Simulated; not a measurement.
**SiO2 (P3_121): Na_Si, q = −1**

One charge state (−1) of a substitutional impurity in SiO2 (P3_121), run in a cell of 72 host atoms with 1 Si taken out and 1 Na put in.

Calculated with an electronic-structure code; plane-wave PAW DFT, r2SCAN; relaxation and single points of a defect supercell at fixed charge in a uniform background.

## (1) Set-up

The cell holds 72 atoms: 23 Si, 48 O and 1 Na. Cell: a = 9.842 Å, b = 9.842 Å, c = 10.833 Å, α = 90.0°, β = 90.0°, γ = 120.0°. It derives from SiO2 (space group P3_121). Nearest the centre at fractional (0.266, 0.266, 0.500): Na10 at 0.00 Å, O9 at 1.61 Å, O14 at 1.61 Å, O16 at 1.62 Å, O4 at 1.62 Å, Si30 at 3.06 Å, Si38 at 3.06 Å, Si12 at 3.06 Å. The cell carries charge −1.

Screening for the image-charge correction: ε∞ = (2.49, 2.49, 2.52), ε0 = (4.64, 4.64, 4.86), computed on the host (DFPT, PBEsol, on the r2SCAN cell), and a cell off the functional's own equilibrium shifts the ionic part.

The cell's shortest repeat is 9.8 Å.

## (2) Geometry, r2SCAN

Each atom starts 0.05 Å or so off its site in a random direction: a symmetric start keeps its symmetry, and would miss off-centre moves and Jahn–Teller distortions. Forces are taken at one point at (¼, ¼, ¼). The cell holds 1 electron more than the neutral one, with a uniform background that keeps it neutral on the whole.

File qm1.relax/input.yaml:

```yaml
crystal:
  lattice:
    - [9.84220413, 0.0, 0.0]
    - [-4.92110207, 8.52359881, 0.0]
    - [0.0, 0.0, 10.83306953]
  atoms:
    - { symbol: Si, position: [0.26551436, 0.26551436, 0.0] }
    - { symbol: Si, position: [0.0, 0.23448564, 0.33333333] }
    - { symbol: Si, position: [0.23448564, 0.0, 0.16666667] }
    - { symbol: O, position: [0.13451903, 0.2066065, 0.39229212] }
    - { symbol: O, position: [0.2933935, 0.42791253, 0.05895878] }
    - { symbol: O, position: [0.07208747, 0.36548097, 0.22562545] }
    - { symbol: O, position: [0.2066065, 0.13451903, 0.10770788] }
    - { symbol: O, position: [0.36548097, 0.07208747, 0.27437455] }
    - { symbol: O, position: [0.42791253, 0.2933935, 0.44104122] }
    - { symbol: Na, position: [0.26551436, 0.26551436, 0.5] }
    - { symbol: Si, position: [0.0, 0.23448564, 0.83333333] }
    - { symbol: Si, position: [0.23448564, 0.0, 0.66666667] }
    - { symbol: O, position: [0.13451903, 0.2066065, 0.89229212] }
    - { symbol: O, position: [0.2933935, 0.42791253, 0.55895878] }
    - { symbol: O, position: [0.07208747, 0.36548097, 0.72562545] }
    - { symbol: O, position: [0.2066065, 0.13451903, 0.60770788] }
    - { symbol: O, position: [0.36548097, 0.07208747, 0.77437455] }
    - { symbol: O, position: [0.42791253, 0.2933935, 0.94104122] }
    - { symbol: Si, position: [0.26551436, 0.76551436, 0.0] }
    - { symbol: Si, position: [0.0, 0.73448564, 0.33333333] }
    - { symbol: Si, position: [0.23448564, 0.5, 0.16666667] }
    - { symbol: O, position: [0.13451903, 0.7066065, 0.39229212] }
    - { symbol: O, position: [0.2933935, 0.92791253, 0.05895878] }
    - { symbol: O, position: [0.07208747, 0.86548097, 0.22562545] }
    - { symbol: O, position: [0.2066065, 0.63451903, 0.10770788] }
    - { symbol: O, position: [0.36548097, 0.57208747, 0.27437455] }
    - { symbol: O, position: [0.42791253, 0.7933935, 0.44104122] }
    - { symbol: Si, position: [0.26551436, 0.76551436, 0.5] }
    - { symbol: Si, position: [0.0, 0.73448564, 0.83333333] }
    - { symbol: Si, position: [0.23448564, 0.5, 0.66666667] }
    - { symbol: O, position: [0.13451903, 0.7066065, 0.89229212] }
    - { symbol: O, position: [0.2933935, 0.92791253, 0.55895878] }
    - { symbol: O, position: [0.07208747, 0.86548097, 0.72562545] }
    - { symbol: O, position: [0.2066065, 0.63451903, 0.60770788] }
    - { symbol: O, position: [0.36548097, 0.57208747, 0.77437455] }
    - { symbol: O, position: [0.42791253, 0.7933935, 0.94104122] }
    - { symbol: Si, position: [0.76551436, 0.26551436, 0.0] }
    - { symbol: Si, position: [0.5, 0.23448564, 0.33333333] }
    - { symbol: Si, position: [0.73448564, 0.0, 0.16666667] }
    - { symbol: O, position: [0.63451903, 0.2066065, 0.39229212] }
    - { symbol: O, position: [0.7933935, 0.42791253, 0.05895878] }
    - { symbol: O, position: [0.57208747, 0.36548097, 0.22562545] }
    - { symbol: O, position: [0.7066065, 0.13451903, 0.10770788] }
    - { symbol: O, position: [0.86548097, 0.07208747, 0.27437455] }
    - { symbol: O, position: [0.92791253, 0.2933935, 0.44104122] }
    - { symbol: Si, position: [0.76551436, 0.26551436, 0.5] }
    - { symbol: Si, position: [0.5, 0.23448564, 0.83333333] }
    - { symbol: Si, position: [0.73448564, 0.0, 0.66666667] }
    - { symbol: O, position: [0.63451903, 0.2066065, 0.89229212] }
    - { symbol: O, position: [0.7933935, 0.42791253, 0.55895878] }
    - { symbol: O, position: [0.57208747, 0.36548097, 0.72562545] }
    - { symbol: O, position: [0.7066065, 0.13451903, 0.60770788] }
    - { symbol: O, position: [0.86548097, 0.07208747, 0.77437455] }
    - { symbol: O, position: [0.92791253, 0.2933935, 0.94104122] }
    - { symbol: Si, position: [0.76551436, 0.76551436, 0.0] }
    - { symbol: Si, position: [0.5, 0.73448564, 0.33333333] }
    - { symbol: Si, position: [0.73448564, 0.5, 0.16666667] }
    - { symbol: O, position: [0.63451903, 0.7066065, 0.39229212] }
    - { symbol: O, position: [0.7933935, 0.92791253, 0.05895878] }
    - { symbol: O, position: [0.57208747, 0.86548097, 0.22562545] }
    - { symbol: O, position: [0.7066065, 0.63451903, 0.10770788] }
    - { symbol: O, position: [0.86548097, 0.57208747, 0.27437455] }
    - { symbol: O, position: [0.92791253, 0.7933935, 0.44104122] }
    - { symbol: Si, position: [0.76551436, 0.76551436, 0.5] }
    - { symbol: Si, position: [0.5, 0.73448564, 0.83333333] }
    - { symbol: Si, position: [0.73448564, 0.5, 0.66666667] }
    - { symbol: O, position: [0.63451903, 0.7066065, 0.89229212] }
    - { symbol: O, position: [0.7933935, 0.92791253, 0.55895878] }
    - { symbol: O, position: [0.57208747, 0.86548097, 0.72562545] }
    - { symbol: O, position: [0.7066065, 0.63451903, 0.60770788] }
    - { symbol: O, position: [0.86548097, 0.57208747, 0.77437455] }
    - { symbol: O, position: [0.92791253, 0.7933935, 0.94104122] }
  host:
    repeats: [2, 2, 2]
    atoms:
      - { symbol: Si, position: [0.53102872, 0.53102872, 0.0] }
      - { symbol: Si, position: [0.0, 0.46897128, 0.66666667] }
      # ... 7 more atoms of the perfect host
total_charge: -1
basis:
  ecutwfc: 500
  xc_grid: 2
hamiltonian:
  xc: r2scan
  pseudopotentials: { kind: paw, paw: { folder: soft_1 } }
kpoints:
  mp_grid: { grid: [1, 1, 1], shift: [0.25, 0.25, 0.25] }
scf:
  occupations: { method: fixed }
  max_iter: 100
output:
  forces: true
  charged_corrections:
    epsilon: [2.49, 2.49, 2.52]
    static_epsilon: [4.64, 4.64, 4.86]
    defect_position: [0.265514, 0.265514, 0.5]
relax:
  f_tol: 0.02
  max_steps: 80
  random_displacement: { amplitude: 0.05, seed: 4234 }
checkpoint:
  write: "../qm1.relax.run"
  compress: false
  write_wavefunctions: true
  write_every: 100000
```

The run is started by

```
$ dft run input.yaml --threads 4 --pin off --max-ram 15073MiB --backend cpu --events-out ev --progress --plain --runs-dir out
```

Numbers of over 12 decimals in the logs are rounded to 6 here.

Log:

```text
[... repeated set-up lines and file paths are left out, and long positions are rounded to six places ...]
Engine: dft, aarch64-unknown-linux-gnu
Pseudopotentials: kind: paw
Pseudopotential: Si, paw, valence charge 4, recommended cutoff 500 eV (meta_gga), soft_1/Si.paw
Pseudopotential: O, paw, valence charge 6, recommended cutoff 500 eV (meta_gga), soft_1/O.paw
Pseudopotential: Na, paw, valence charge 9, recommended cutoff 500 eV (meta_gga), soft_1/Na.paw
Functional definition: r2SCAN
  parameter k0 = 0.174
  parameter k1 = 0.065
  parameter a1 = 4.9479
  exchange = r2scan_x(k0 = k0, k1 = k1, a1 = a1)
  correlation = r2scan_c
Crystal: 72 atoms, lattice volume = 908.797 Å³
Basis set: ecut = 500 eV, 23025 PW (Γ), exchange–correlation on 144×144×160 points (8 copies of the dense FFT grid, shifted against one another)
Bands: 267, of which v1, the nominal top of the filled ones, is band 195 counted from 1 (194 counted from 0)
Symmetry: 1 space group operations
k-points: 1
Non-local potential: Si, projectors of the file, l = 0: 2, l = 1: 2, l = 2: 1
Non-local potential: O, projectors of the file, l = 0: 2, l = 1: 2, l = 2: 1
Non-local potential: Na, projectors of the file, l = 0: 3, l = 1: 2, l = 2: 1
PAW form: soft (Blöchl's): semilocal exchange-correlation on the pseudo side does not see the compensation charge
PAW frozen core: Si, regenerated for the run's functional (the file was generated under x = pbe(κ = 0.804, μ = 0.219515), c = pbe(β = 0.066725))
PAW frozen core: O, regenerated for the run's functional (the file was generated under x = pbe(κ = 0.804, μ = 0.219515), c = pbe(β = 0.066725))
PAW frozen core: Na, regenerated for the run's functional (the file was generated under x = pbe(κ = 0.804, μ = 0.219515), c = pbe(β = 0.066725))
PAW one-centre angular grid: Si, 302 points (default); XC on 160 Gauss nodes
PAW one-centre angular grid: O, 302 points (default); XC on 160 Gauss nodes
PAW one-centre angular grid: Na, 302 points (default); XC on 317 of its mesh's 2451 points in the sphere
Initial density: superposition of atomic densities (chi_scale 0.1, normalization cell, long waves kept (reshape's long-wave potential 0.24 eV rms))
Initial wavefunctions: pseudopotential atomic-orbital guess
Functional: x = r2scan, c = r2scan; τ floored in thin density (d = 2e-4 eV/Å³)
SCF iter   1: F=—  HF=-43579.490559 eV  |F-HF|=—  |Δ(HF+E_count)|=         —  Δρ=1.29e-1  dr2=1.67e2  dr2_τ=1.59e1  ethr=3.10e-3  ⟨swp⟩=5.0  Hψ=870  notcnv=0  defer=68
preconditioner: auto → Resta (q_TF=auto, 2.370 Å⁻¹)  ε∞=2.6  [insulator: Δε(μ)=0.022 eV  Ē_g=19.077 eV  n_scr=212 (ndim 8)  ℏωp=24.1 eV  f_vac=0.005  ε∞_Penn≈2.6]
SCF iter   2: F=—  HF=-43545.222277 eV  |F-HF|=—  |Δ(HF+E_count)|=    3.43e1  Δρ=5.65e-2  dr2=1.86e1  dr2_τ=3.82e0  ethr=3.10e-3  ⟨swp⟩=4.0  Hψ=623  notcnv=0  defer=69
SCF iter   3: F=—  HF=-43547.768102 eV  |F-HF|=—  |Δ(HF+E_count)|=    2.55e0  Δρ=5.12e-2  dr2=2.67e1  dr2_τ=1.54e0  ethr=3.10e-3  ⟨swp⟩=3.0  Hψ=429  notcnv=0  defer=70
SCF iter   4: F=—  HF=-43548.722759 eV  |F-HF|=—  |Δ(HF+E_count)|=   9.55e-1  Δρ=4.11e-2  dr2=1.56e1  dr2_τ=1.16e0  ethr=3.10e-3  ⟨swp⟩=2.0  Hψ=424  notcnv=0  defer=70
SCF iter   5: F=—  HF=-43549.396719 eV  |F-HF|=—  |Δ(HF+E_count)|=   6.74e-1  Δρ=4.91e-2  dr2=2.73e1  dr2_τ=1.39e0  ethr=3.10e-3  ⟨swp⟩=3.0  Hψ=425  notcnv=0  defer=70
SCF iter   6: F=—  HF=-43547.326778 eV  |F-HF|=—  |Δ(HF+E_count)|=    2.07e0  Δρ=3.79e-2  dr2=1.54e1  dr2_τ=6.68e-1  ethr=3.10e-3  ⟨swp⟩=2.0  Hψ=279  notcnv=0  defer=67
SCF iter   7: F=—  HF=-43547.054327 eV  |F-HF|=—  |Δ(HF+E_count)|=   2.72e-1  Δρ=3.44e-2  dr2=1.44e1  dr2_τ=6.15e-1  ethr=3.10e-3  ⟨swp⟩=2.0  Hψ=276  notcnv=0  defer=66
SCF iter   8: F=—  HF=-43546.359905 eV  |F-HF|=—  |Δ(HF+E_count)|=   6.94e-1  Δρ=2.06e-2  dr2=3.53e0  dr2_τ=2.10e-1  ethr=3.10e-3  ⟨swp⟩=2.0  Hψ=208  notcnv=0  defer=67
SCF iter   9: F=—  HF=-43546.355523 eV  |F-HF|=—  |Δ(HF+E_count)|=   4.38e-3  Δρ=1.72e-2  dr2=1.46e0  dr2_τ=9.48e-2  ethr=9.06e-4  ⟨swp⟩=2.0  Hψ=276  notcnv=0  defer=68
SCF iter  10: F=—  HF=-43546.340357 eV  |F-HF|=—  |Δ(HF+E_count)|=   1.52e-2  Δρ=1.74e-2  dr2=3.25e0  dr2_τ=1.43e-1  ethr=3.75e-4  ⟨swp⟩=2.0  Hψ=202  notcnv=0  defer=66
SCF iter  11: F=—  HF=-43546.400651 eV  |F-HF|=—  |Δ(HF+E_count)|=   6.03e-2  Δρ=2.54e-2  dr2=6.37e0  dr2_τ=3.16e-1  ethr=3.75e-4  ⟨swp⟩=2.0  Hψ=203  notcnv=0  defer=66
SCF iter  12: F=—  HF=-43546.296102 eV  |F-HF|=—  |Δ(HF+E_count)|=   1.05e-1  Δρ=1.41e-2  dr2=1.02e0  dr2_τ=4.33e-2  ethr=3.75e-4  ⟨swp⟩=2.0  Hψ=202  notcnv=0  defer=67
SCF iter  13: F=—  HF=-43546.273338 eV  |F-HF|=—  |Δ(HF+E_count)|=   2.28e-2  Δρ=1.14e-2  dr2=1.05e0  dr2_τ=3.33e-2  ethr=2.62e-4  ⟨swp⟩=2.0  Hψ=202  notcnv=0  defer=66
SCF iter  14: F=—  HF=-43546.271056 eV  |F-HF|=—  |Δ(HF+E_count)|=   2.28e-3  Δρ=6.30e-3  dr2=3.98e-1  dr2_τ=1.84e-2  ethr=2.62e-4  ⟨swp⟩=2.0  Hψ=276  notcnv=0  defer=66
SCF iter  15: F=—  HF=-43546.268064 eV  |F-HF|=—  |Δ(HF+E_count)|=   2.99e-3  Δρ=8.62e-3  dr2=2.81e-1  dr2_τ=1.12e-2  ethr=1.02e-4  ⟨swp⟩=2.0  Hψ=202  notcnv=0  defer=66
SCF iter  16: F=—  HF=-43546.262837 eV  |F-HF|=—  |Δ(HF+E_count)|=   5.23e-3  Δρ=2.71e-3  dr2=4.37e-2  dr2_τ=2.54e-3  ethr=7.21e-5  ⟨swp⟩=2.0  Hψ=202  notcnv=0  defer=66
SCF iter  17: F=—  HF=-43546.265763 eV  |F-HF|=—  |Δ(HF+E_count)|=   2.93e-3  Δρ=1.02e-2  dr2=5.85e-1  dr2_τ=2.44e-2  ethr=1.12e-5  ⟨swp⟩=2.0  Hψ=202  notcnv=0  defer=66  recentre
SCF iter  18: F=—  HF=-43546.261776 eV  |F-HF|=—  |Δ(HF+E_count)|=   3.99e-3  Δρ=3.02e-3  dr2=4.97e-2  dr2_τ=1.83e-3  ethr=1.12e-5  ⟨swp⟩=2.0  Hψ=202  notcnv=0  defer=66
SCF iter  19: F=—  HF=-43546.262548 eV  |F-HF|=—  |Δ(HF+E_count)|=   7.72e-4  Δρ=6.15e-3  dr2=2.15e-1  dr2_τ=8.13e-3  ethr=1.12e-5  ⟨swp⟩=2.0  Hψ=202  notcnv=0  defer=66  recentre
SCF iter  20: F=—  HF=-43546.261724 eV  |F-HF|=—  |Δ(HF+E_count)|=   8.24e-4  Δρ=2.08e-3  dr2=2.66e-2  dr2_τ=7.11e-4  ethr=1.12e-5  ⟨swp⟩=2.0  Hψ=202  notcnv=0  defer=66
SCF iter  21: F=—  HF=-43546.261942 eV  |F-HF|=—  |Δ(HF+E_count)|=   2.18e-4  Δρ=1.87e-3  dr2=2.00e-2  dr2_τ=6.70e-4  ethr=6.82e-6  ⟨swp⟩=1.0  Hψ=201  notcnv=0  defer=66
SCF iter  22: F=—  HF=-43546.262511 eV  |F-HF|=—  |Δ(HF+E_count)|=   5.68e-4  Δρ=3.36e-3  dr2=3.78e-2  dr2_τ=1.57e-3  ethr=5.13e-6  ⟨swp⟩=1.0  Hψ=201  notcnv=0  defer=66
SCF iter  23: F=—  HF=-43546.262096 eV  |F-HF|=—  |Δ(HF+E_count)|=   4.15e-4  Δρ=5.38e-4  dr2=1.58e-3  dr2_τ=5.57e-5  ethr=5.13e-6  ⟨swp⟩=1.0  Hψ=201  notcnv=0  defer=66
SCF iter  24: F=—  HF=-43546.262861 eV  |F-HF|=—  |Δ(HF+E_count)|=   7.65e-4  Δρ=4.79e-4  dr2=1.66e-3  dr2_τ=6.73e-5  ethr=4.06e-7  ⟨swp⟩=1.0  Hψ=201  notcnv=0  defer=66
[...]
SCF iter  18: F=—  HF=-43555.383184 eV  |F-HF|=—  |Δ(HF+E_count)|=   4.35e-3  Δρ=1.06e-3  dr2=1.30e-2  dr2_τ=3.87e-4  ethr=6.54e-6  ⟨swp⟩=2.0  Hψ=201  notcnv=0  defer=67
SCF iter  19: F=—  HF=-43555.384624 eV  |F-HF|=—  |Δ(HF+E_count)|=   1.44e-3  Δρ=4.25e-3  dr2=2.48e-1  dr2_τ=7.73e-3  ethr=3.34e-6  ⟨swp⟩=2.0  Hψ=201  notcnv=0  defer=67  recentre
SCF iter  20: F=—  HF=-43555.383126 eV  |F-HF|=—  |Δ(HF+E_count)|=   1.50e-3  Δρ=1.06e-3  dr2=1.48e-2  dr2_τ=4.32e-4  ethr=3.34e-6  ⟨swp⟩=1.0  Hψ=200  notcnv=0  defer=67
SCF iter  21: F=—  HF=-43555.383005 eV  |F-HF|=—  |Δ(HF+E_count)|=   1.21e-4  Δρ=4.60e-4  dr2=2.70e-3  dr2_τ=8.39e-5  ethr=3.34e-6  ⟨swp⟩=1.0  Hψ=200  notcnv=0  defer=67
SCF iter  22: F=—  HF=-43555.382992 eV  |F-HF|=—  |Δ(HF+E_count)|=   1.27e-5  Δρ=3.96e-4  dr2=2.03e-3  dr2_τ=6.22e-5  ethr=6.93e-7  ⟨swp⟩=1.0  Hψ=200  notcnv=0  defer=67
SCF iter  23: F=—  HF=-43555.382977 eV  |F-HF|=—  |Δ(HF+E_count)|=   1.52e-5  Δρ=1.35e-4  dr2=2.19e-4  dr2_τ=9.44e-6  ethr=5.21e-7  ⟨swp⟩=1.0  Hψ=200  notcnv=0  defer=67
SCF iter  24: F=—  HF=-43555.382982 eV  |F-HF|=—  |Δ(HF+E_count)|=   5.33e-6  Δρ=5.60e-5  dr2=3.13e-5  dr2_τ=4.01e-7  ethr=5.62e-8  ⟨swp⟩=1.0  Hψ=200  notcnv=0  defer=67
SCF iter  25: F=—  HF=-43555.383731 eV  |F-HF|=—  |Δ(HF+E_count)|=   7.48e-4  Δρ=3.56e-5  dr2=1.57e-5  dr2_τ=4.04e-7  ethr=8.01e-9  ⟨swp⟩=1.0  Hψ=200  notcnv=0  defer=67
SCF iter  26: F=—  HF=-43555.383731 eV  |F-HF|=—  |Δ(HF+E_count)|=   7.90e-8  Δρ=1.65e-5  dr2=3.55e-6  dr2_τ=9.70e-8  ethr=4.04e-9  ⟨swp⟩=1.0  Hψ=200  notcnv=0  defer=67
SCF iter  27: F=—  HF=-43555.383731 eV  |F-HF|=—  |Δ(HF+E_count)|=   3.12e-8  Δρ=6.24e-6  dr2=4.97e-7  dr2_τ=1.79e-8  ethr=9.11e-10  ⟨swp⟩=1.0  Hψ=200  notcnv=0  defer=67
SCF iter  28: F=—  HF=-43555.383731 eV  |F-HF|=—  |Δ(HF+E_count)|=  8.15e-10  Δρ=6.45e-6  dr2=5.83e-7  dr2_τ=1.87e-8  ethr=1.27e-10  ⟨swp⟩=1.0  Hψ=200  notcnv=0  defer=67
SCF iter  29: F=—  HF=-43555.383731 eV  |F-HF|=—  |Δ(HF+E_count)|=   3.70e-9  Δρ=1.01e-5  dr2=1.28e-6  dr2_τ=4.36e-8  ethr=1.27e-10  ⟨swp⟩=1.0  Hψ=200  notcnv=0  defer=67
SCF iter  30: F=—  HF=-43555.383731 eV  |F-HF|=—  |Δ(HF+E_count)|=   7.47e-9  Δρ=3.20e-6  dr2=1.29e-7  dr2_τ=2.03e-9  ethr=1.27e-10  ⟨swp⟩=1.0  Hψ=200  notcnv=0  defer=67
SCF iter  31: F=—  HF=-43555.383731 eV  |F-HF|=—  |Δ(HF+E_count)|=  2.18e-11  Δρ=3.42e-6  dr2=1.42e-7  dr2_τ=3.36e-9  ethr=2.56e-11  ⟨swp⟩=2.0  Hψ=466  notcnv=0
SCF iter  32: F=-43555.383731 eV  HF=-43555.383731 eV  |F-HF|=2.94e-9  |Δ(HF+E_count)|=  9.31e-10  Δρ=6.05e-7  dr2=3.67e-9  dr2_τ=6.54e-11  ethr=2.56e-11  ⟨swp⟩=2.0  Hψ=478  notcnv=0
SCF 8 converged in 32 iterations: F = -43555.383731 eV  dr2 = 3.67e-9
relax step   8: F+E_penalty+E_count = -43555.38373064 eV  Δ(F+E_penalty+E_count) = -1.209e-3 eV  max|allowed force component| = 1.897e-2 eV/Å  Δτ_max = 0.0273 Å  (32 SCF iters, accepted)
NSCF: frozen V_eff on 1 k-points
the band table was solved once a step of the walk had ended and its energy, with any forces and stress, was formed, with the checks that follow a solve (1444 applications of the Hamiltonian). They found nothing against the state; [...]
iter 1 solved again at ethr=1.16e-12 eV; its pass at ethr=3.10e-3 eV (dr2=4.53e-9 eV) is discarded
SCF iter   1: F=—  HF=-43555.383731 eV  |F-HF|=—  |Δ(HF+E_count)|=         —  Δρ=6.05e-7  dr2=3.65e-9  dr2_τ=6.72e-11  ethr=1.16e-12  ⟨swp⟩=2.0  Hψ=938  notcnv=0
SCF iter   2: F=—  HF=-43555.383731 eV  |F-HF|=—  |Δ(HF+E_count)|=   3.23e-8  Δρ=2.04e-5  dr2=5.35e-6  dr2_τ=1.67e-7  ethr=1.00e-12  ⟨swp⟩=3.0  Hψ=613  notcnv=0  recentre
SCF iter   3: F=-43555.383731 eV  HF=-43555.383731 eV  |F-HF|=6.38e-9  |Δ(HF+E_count)|=   3.22e-8  Δρ=7.97e-7  dr2=7.45e-9  dr2_τ=2.51e-10  ethr=1.00e-12  ⟨swp⟩=1.0  Hψ=618  notcnv=0
SCF 9 converged in 3 iterations: F = -43555.383731 eV  dr2 = 7.45e-9
NSCF: frozen V_eff on 1 k-points
the band table was solved once a step of the walk had ended and its energy, with any forces and stress, was formed, with the checks that follow a solve (933 applications of the Hamiltonian). They found nothing against the state; [...]
SCF converged after 3 iterations
Free energy (F): -43555.383731 eV
Harris-Foulkes:  -43555.383731 eV  (|F-HF|=6.38e-9)
Internal energy: -43555.383731 eV  (E = F + TS)
E sigma→0 (E₀):  -43555.383731 eV
Fermi energy:    2.613362 eV
--- Per-component energies (eV) ---
  E_band       = -2119.482797
  E_kinetic    = 9471.074157
  E_local      = -24659.170149  (includes V_loc(G=0)·N_el)
  E_nonlocal   = 3255.150436
  E_hartree    = 9013.898901
  E_xc         = -4709.393467
  E_vxc        = -6232.569417  (∫ρ·V_xc dr)
  E_paw        = -20179.567687  (= ΣΔE_a)
  E_vpaw       = -2374.027236  (= ΣTr[D̂ρ^β])
  E_aug_tail   = 0.013422  (compensation charges beyond the density's cutoff)
  E_vtau       = 392.248122  (kinetic-family band-sum trace: ∫τ·v_τ [+ j·A + Jᵃ·Aᵃ] dr)
  E_ewald      = -15744.071941
  E_core_change = -3.317403  (= ΣΔE_core)
  E_smearing   = -0.000000  (= −TS)
  E_closure    = -0.000000  (closes the sum)
  E_deformation_potential = -11.825852  (in the stress; not in F)
  Σ components = -43555.383731   (vs F -43555.383731, Δ=0.00e0)
--- Forces (eV/Å), atoms counted from 1 ---
  atom   1  Si     0.00125154     0.00028219    -0.00357080
  atom   2  Si    -0.00536449     0.00041611     0.00803109
  [... 1 atom left out ...]
  atom   4  O      0.01662198    -0.00127727     0.01318467
  [... 4 atoms left out ...]
  atom   9  O     -0.00299123    -0.00369979    -0.00534313
  atom  10  Na    -0.00944846    -0.01898664    -0.00065479
  [... 1 atom left out ...]
  atom  12  Si     0.00584572     0.00443233    -0.01457660
  [... 1 atom left out ...]
  atom  14  O      0.00267727    -0.00270930     0.00692555
  [... 1 atom left out ...]
  atom  16  O     -0.01032688     0.01053018    -0.00746278
  [... 13 atoms left out ...]
  atom  30  Si     0.00279125     0.01006628    -0.00027842
  [... 1 atom left out ...]
  atom  32  O     -0.00386407     0.00254100     0.00411855
  [... 5 atoms left out ...]
  atom  38  Si     0.00610892     0.01060366     0.00236031
  [... 34 atoms left out ...]
  max |Σ_I F_I| component: 6.09e-4 eV/Å
--- Charged-cell corrections in eV (Makov–Payne, q = -1.000 e, ε = [4.640, 4.640, 4.860]) ---
  F (periodic)     = -43555.383731  (uncorrected; the corrections below are reported, never added to it)
  E_corr1          = +0.447975  (monopole, q²α_M/2ε̄L, of the cell on which ε is isotropic)
  F Makov-Payne    = -43554.935756  (F + E_corr1; no measured alignment; for a localised charge, not one spread in a band: unchecked)
  no potential alignment in this run, which stands beside a crystal: run the host's input off dft write-host-input, and read the two finished runs by dft place-levels (neither reads a slab, a wire or a sheet, whose cell leaves a vacuum)
--- Band table (eV) ---
  k-point 0: bands = ["-46.2200", "-18.3826", "-18.2215", "-18.1878", [... 259 left out ...] "14.7909", "14.8504", "14.9134", "14.9538"]
--- Relaxed structure (8 steps of the walk, 8 accepted, 0 SCFs on fresh bases) ---
  F+E_penalty+E_count = -43555.38373064 eV   max|allowed force component| = 1.897e-2 eV/Å
  atoms:
    - { symbol: Si, position: [0.275648, 0.275716, 0.000539] }
    - { symbol: Si, position: [0.001783, 0.218375, 0.325240] }
    [... 1 atom left out ...]
    - { symbol: O, position: [0.135723, 0.179098, 0.356471] }
    [... 4 atoms left out ...]
    - { symbol: O, position: [0.511550, 0.329539, 0.441774] }
    - { symbol: Na, position: [0.295777, 0.294451, 0.501794] }
    [... 1 atom left out ...]
    - { symbol: Si, position: [0.218219, 0.000725, 0.676443] }
    [... 1 atom left out ...]
    - { symbol: O, position: [0.329208, 0.511035, 0.558482] }
    [... 1 atom left out ...]
    - { symbol: O, position: [0.178281, 0.134484, 0.646519] }
    [... 13 atoms left out ...]
    - { symbol: Si, position: [0.235031, 0.526233, 0.670728] }
    [... 1 atom left out ...]
    - { symbol: O, position: [0.282849, 0.945973, 0.558160] }
    [... 5 atoms left out ...]
    - { symbol: Si, position: [0.526266, 0.235105, 0.329507] }
    [... 34 atoms left out ...]
```

It took 6 min on 4 threads of Arm Neoverse V2, shared host; peak memory 2.1 GiB; 23 min of CPU time.

(Continued in part 2 of 2.)

[Logs are printed without paths, hosts, clocks, repeated set-up lines and the standing remarks that a program may print on its own settings, such as how far it seeks lower states.]

[Hosts, paths, dates, database ids (printed as entryN), source tags and the programs' standing remarks are cut or masked in the printed files.]

[A defect's name tells the site on which it was built; relaxed atoms can leave that site.]

[For some hosts the program warned that the k-mesh of the response run may be too coarse for force constants and the static dielectric constant; such warnings are not shown here.]
